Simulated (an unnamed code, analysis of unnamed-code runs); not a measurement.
# Does Cs_Ba go to the (011) surface of BaH2?

How does the energy of Cs_Ba change with depth under the (011) face of BaH2? Model: a cell of 48 host atoms with 1 Ba taken out and 1 Cs put in, a symmetric slab with vacuum.

Calculated with the unnamed code; plane-wave PAW DFT, PBE and LDA; a slab with vacuum, neutral defects.

Most raw output is cut from this account.

## (1) The structure

The cell holds 48 atoms: 15 Ba, 1 Cs and 32 H. Its edges and angles: a = 8.357 Å, b = 10.445 Å, c = 22.000 Å, α = 90.0°, β = 90.0°, γ = 90.0°. It derives from BaH2 (space group Pnma), repeated 2×1×1. Vacuum lies along c. Nearest the centre at fractional (0.375, 0.343, 0.594): Cs7 at 0.00 Å, H44 at 2.65 Å, H20 at 2.65 Å, H21 at 2.66 Å, H17 at 2.68 Å, H9 at 2.72 Å, H33 at 2.72 Å, H16 at 2.97 Å.

Structure file:

```xyz
48
Lattice="8.3566 0.0000 0.0000 0.0000 10.4445 0.0000 0.0000 0.0000 22.0000" Properties=species:S:1:pos:R:3
Ba    1.0491    0.4818   15.0897
Ba    1.0480    6.3987   10.3604
Ba    3.1373    5.5383    6.9105
Ba    3.1364   10.0664   11.6415
Ba    1.0501    2.4428    8.9346
Ba    1.0469    7.0521   14.2995
Cs    3.1375    3.5779   13.0664
Ba    3.1402    9.4127    7.6998
H     1.0471    2.9576   14.6991
H     1.0447    9.1466    9.8658
H     3.1409    3.0608    7.2971
H     3.1354    7.3190   12.1310
H     1.0475    7.4044    6.5575
H     1.0486    1.6942   11.8066
H     3.1379    9.0564   15.4332
H     3.1369    4.3226   10.1935
H     3.1360    5.6733   14.7405
H     3.1370    0.8818    9.4005
H     1.0503    0.3476    7.2599
H     1.0477    5.1378   12.6002
H     3.1371    1.0381   13.8418
H     3.1350    7.0994    8.8958
H     1.0494    4.9855    8.1594
H     1.0478    9.3658   13.1030
Ba    5.2283    0.4831   15.0861
Ba    5.2253    6.3975   10.3595
Ba    7.3153    5.5370    6.9146
Ba    7.3151   10.0664   11.6401
Ba    5.2272    2.4417    8.9351
Ba    5.2264    7.0511   14.3008
Ba    7.3161    3.5773   13.0635
Ba    7.3175    9.4135    7.7000
H     5.2293    2.9599   14.6989
H     5.2248    9.1480    9.8644
H     7.3163    3.0604    7.2993
H     7.3126    7.3179   12.1358
H     5.2245    7.4095    6.5719
H     5.2258    1.6908   11.8104
H     7.3154    9.0541   15.4314
H     7.3138    4.3288   10.1872
H     7.3150    5.6722   14.7398
H     7.3175    0.8841    9.3997
H     5.2280    0.3478    7.2607
H     5.2265    5.1385   12.6009
H     7.3183    1.0353   13.8394
H     7.3164    7.1009    8.8975
H     5.2248    4.9830    8.1589
H     5.2251    9.3623   13.1029
```

The cell's shortest repeat is 8.4 Å.

## (2) The clean slab

The slab is cut stoichiometric, symmetric and without a dipole, at the in-plane lattice of the database's bulk structure, and all its atoms relax. Miller indices refer to pymatgen's conventional standard cell, whose axes can be ordered otherwise than in the space-group symbol.

Input file slab/input.yaml:

```yaml
crystal:
  lattice:
    - [4.178293, 0.0, 0.0]
    - [0.0, 10.444517, 0.0]
    - [0.0, 0.0, 22.0]
  atoms:
    - { symbol: Ba, position: [0.25, 0.0406675, 0.700294] }
    - { symbol: Ba, position: [0.25, 0.6114369, 0.4653083] }
    - { symbol: Ba, position: [0.75, 0.5347163, 0.299706] }
    - { symbol: Ba, position: [0.75, 0.9639469, 0.5346917] }
    - { symbol: Ba, position: [0.25, 0.240301, 0.412255] }
    - { symbol: Ba, position: [0.25, 0.6695316, 0.6472406] }
    - { symbol: Ba, position: [0.75, 0.3350829, 0.587745] }
    - { symbol: Ba, position: [0.75, 0.9058522, 0.3527594] }
    - { symbol: H, position: [0.25, 0.308043, 0.6858774] }
    - { symbol: H, position: [0.25, 0.8788124, 0.4508918] }
    - { symbol: H, position: [0.75, 0.2673408, 0.3141226] }
    - { symbol: H, position: [0.75, 0.6965714, 0.5491082] }
    - { symbol: H, position: [0.25, 0.7431656, 0.3008876] }
    - { symbol: H, position: [0.25, 0.1723962, 0.5358733] }
    - { symbol: H, position: [0.75, 0.8322182, 0.6991124] }
    - { symbol: H, position: [0.75, 0.4029876, 0.4641267] }
    - { symbol: H, position: [0.75, 0.523732, 0.6684033] }
    - { symbol: H, position: [0.75, 0.0945014, 0.4334176] }
    - { symbol: H, position: [0.25, 0.0516518, 0.3315967] }
    - { symbol: H, position: [0.25, 0.4808824, 0.5665824] }
    - { symbol: H, position: [0.75, 0.1054314, 0.6347677] }
    - { symbol: H, position: [0.75, 0.6762008, 0.399782] }
    - { symbol: H, position: [0.25, 0.4699524, 0.3652323] }
    - { symbol: H, position: [0.25, 0.8991831, 0.600218] }
basis:
  ecutwfc: 420
  xc_grid: 2
hamiltonian:
  xc: pbe
kpoints:
  mp_grid: { grid: [4, 2, 1] }
scf:
  occupations: { method: fermi_dirac, width: 0.01 }
  max_iter: 80
relax:
  f_tol: 0.01
  max_steps: 100
  random_displacement: { amplitude: 0.03, seed: 8615 }
output:
  forces: true
  eigenvalues: true
```

Command:

```console
$ dft run input.yaml --threads 4 --pin off --max-ram 10362MiB --backend cpu --events-out ev --progress --plain --runs-dir out
```

Run time: 81 s. Hardware: 4 threads of Arm Neoverse V1, shared host; peak memory 1.5 GiB; 5 min of CPU time.

The steps of the relaxation:

```
step  energy less that of the first step (eV)  largest force component (eV/Å)
   1                                   0.0000                          0.9479
   2                                  -0.6072                          0.3251
   3                                  -0.7932                          0.2646
   4                                  -0.9159                          0.1020
   5                                  -0.9367                          0.0354
   6                                  -0.9386                          0.0057
   7                                  -0.9386                          0.0057
```

The atoms that moved most (Å, from the sites as typed, ahead of the random displacement, the mean shift of all atoms taken out):

```
atom     dx      dy      dz  length
  H9  0.000  -0.275  -0.384   0.472
 H11  0.000   0.275   0.384   0.472
 H13  0.000  -0.349  -0.054   0.354
 H15  0.001   0.349   0.054   0.353
 Ba3  0.000  -0.042   0.316   0.319
 Ba1  0.000   0.042  -0.316   0.319
 H19  0.000  -0.189  -0.034   0.192
 H17  0.000   0.188   0.035   0.192
```

Final coordinates:

```xyz
24
Lattice="4.1783 0.0000 0.0000 0.0000 10.4445 0.0000 0.0000 0.0000 22.0000" Properties=species:S:1:pos:R:3
Ba    1.0484    0.4718   15.0901
Ba    1.0481    6.4012   10.3591
Ba    3.1371    5.5480    6.9095
Ba    3.1375   10.0632   11.6403
Ba    1.0481    2.4508    8.9339
Ba    1.0479    7.0438   14.2964
Ba    3.1372    3.5691   13.0653
Ba    3.1372    9.4204    7.7028
H     1.0481    2.9475   14.7048
H     1.0483    9.1495    9.8665
H     3.1370    3.0721    7.2941
H     3.1377    7.3151   12.1338
H     1.0479    7.4179    6.5649
H     1.0482    1.6880   11.8084
H     3.1379    9.0465   15.4346
H     3.1372    4.3328   10.1901
H     3.1371    5.6637   14.7392
H     3.1372    0.8938    9.4043
H     1.0481    0.3557    7.2604
H     1.0482    5.1262   12.5951
H     3.1374    1.0265   13.8420
H     3.1372    7.1067    8.8977
H     1.0480    4.9934    8.1576
H     1.0484    9.3578   13.1020
```

With the common shift taken out, atoms move by up to 0.47 Å from the bulk-cut sites, and by up to 0.38 Å along the normal.

On a dense mesh the slab's energy differs by under 1 meV an atom, so the sampling is kept; the layers are compared at one sampling, where most of this error should cancel, which was not tested.

## (3) Does the supercell reconstruct?

The clean supercell is relaxed from displaced atoms, since a reconstruction that only the larger cell allows would otherwise be counted to the defect.

Input file pristine.relax/input.yaml:

```yaml
crystal:
  lattice:
    - [8.356586, 0.0, 0.0]
    - [0.0, 10.444517, 0.0]
    - [0.0, 0.0, 22.0]
  atoms:
    - { symbol: Ba, position: [0.12545264, 0.04516755, 0.68591416] }
    - { symbol: Ba, position: [0.12542556, 0.6128779, 0.47086726] }
    - { symbol: Ba, position: [0.37540565, 0.53118599, 0.31406646] }
    - { symbol: Ba, position: [0.37544807, 0.96349567, 0.52910544] }
[... 38 atom lines left out ...]
    - { symbol: H, position: [0.62542108, 0.03405386, 0.33001815] }
    - { symbol: H, position: [0.62543038, 0.49079986, 0.57250679] }
    - { symbol: H, position: [0.87544154, 0.09827774, 0.62918111] }
    - { symbol: H, position: [0.87542129, 0.68042773, 0.40444218] }
    - { symbol: H, position: [0.62541134, 0.47809205, 0.3708018] }
    - { symbol: H, position: [0.62545362, 0.89595685, 0.59554665] }
basis:
  ecutwfc: 420
  xc_grid: 2
hamiltonian:
  xc: pbe
kpoints:
  mp_grid: { grid: [2, 2, 1] }
scf:
  occupations: { method: fermi_dirac, width: 0.01 }
  max_iter: 100
output:
  forces: true
relax:
  f_tol: 0.015
  max_steps: 80
  random_displacement: { amplitude: 0.05, seed: 8624 }
```

Elapsed: 70 s, on 4 threads; peak memory 5.4 GiB.

Atoms end at most 0.02 Å from the small cell's positions, so the small cell's structure is at least a local minimum.

## (4) The defect, layer by layer

Each layer's defect is relaxed from random displacements. Layer 3 is shown in full.

Input file layer3_M1.relax/input.yaml:

```yaml
crystal:
  lattice:
    - [8.356586, 0.0, 0.0]
    - [0.0, 10.444517, 0.0]
    - [0.0, 0.0, 22.0]
  atoms:
    - { symbol: Ba, position: [0.12553848, 0.04612805, 0.68589767] }
    - { symbol: Ba, position: [0.12540831, 0.61263454, 0.47092536] }
    - { symbol: Ba, position: [0.37542322, 0.53025831, 0.31411316] }
    - { symbol: Ba, position: [0.37532382, 0.96380231, 0.5291612] }
    - { symbol: Ba, position: [0.12565904, 0.23388434, 0.40611605] }
    - { symbol: Ba, position: [0.12527423, 0.67519629, 0.64997645] }
    - { symbol: Cs, position: [0.37545769, 0.34256233, 0.59392509] }
    - { symbol: Ba, position: [0.37578001, 0.90120588, 0.3499928] }
[... 36 atom lines left out ...]
    - { symbol: H, position: [0.87575562, 0.0991234, 0.62906232] }
    - { symbol: H, position: [0.87552771, 0.67986952, 0.40443241] }
    - { symbol: H, position: [0.62523563, 0.47709572, 0.3708602] }
    - { symbol: H, position: [0.62526325, 0.89638774, 0.59558859] }
basis:
  ecutwfc: 420
  xc_grid: 2
hamiltonian:
  xc: pbe
kpoints:
  mp_grid: { grid: [2, 2, 1] }
magnetization:
  spin_polarized: true
  initial_magnetization: 1
  spin_locking: { lock_magnetization: hard }
scf:
  occupations: { method: fermi_dirac, width: 0.01 }
  max_iter: 100
output:
  forces: true
relax:
  f_tol: 0.03
  max_steps: 90
  random_displacement: { amplitude: 0.05, seed: 8618 }
```

Wall time 5.2 min (4 threads); peak memory 6.1 GiB.

Relaxation path:

```
step  energy less that of the first step (eV)  largest force component (eV/Å)
   1                                   0.0000                          0.6054
   2                                  -0.4512                          0.4654
   3                                  -0.7248                          0.2169
   4                                  -0.7523                          0.1182
   5                                  -0.7896                          0.0193
   6                                  -0.7896                          0.0193
```

The atoms that moved most (Å, from the sites as typed, ahead of the random displacement, the mean shift of all atoms taken out):

```
atom      dx      dy      dz  length
 H16   0.001   0.219  -0.509   0.554
 H17   0.002   0.276   0.403   0.488
 H33   0.249  -0.043   0.206   0.326
  H9  -0.238  -0.035   0.207   0.318
 H44   0.186   0.121  -0.028   0.224
 H20  -0.178   0.123  -0.030   0.219
 H38   0.120  -0.121  -0.093   0.194
 H14  -0.117  -0.131  -0.073   0.190
```

Neighbours of Cs7 at the end:

```
atom  distance (Å)
 H44         2.853
 H20         2.854
 H21         2.870
  H9         3.024
 H33         3.028
 H17         3.089
 H38         3.318
 H14         3.319
```

All relaxations:

```
layer  depth (Å)  moment (μB)    outcome  structures computed  largest displacement from the input (Å)     time
    1       0.35            1    timeout                   19                                        -   14 min
    2       1.13            1    timeout                   18                                        -   16 min
    3       2.37            1  converged                    6                                     0.55  5.2 min
    4       3.79            1  converged                    7                                     0.50  5.6 min
```

The relaxation ends 16 meV an atom lower than the displaced start, with a largest force component of 0.019 eV/Å.

(Part 1 of 2 ends here.)

[Logs are printed without paths, hosts, clocks, repeated set-up lines and the standing remarks that a program may print on its own settings, such as how far it seeks lower states.]

[Hosts, paths, dates, database ids (printed as entryN), source tags and the programs' standing remarks are cut or masked in the printed files.]

[Maps of the electrostatic potential energy from the unnamed code leave out the sawtooth potential of an applied field or a dipole correction, so their vacuum need not be flat.]
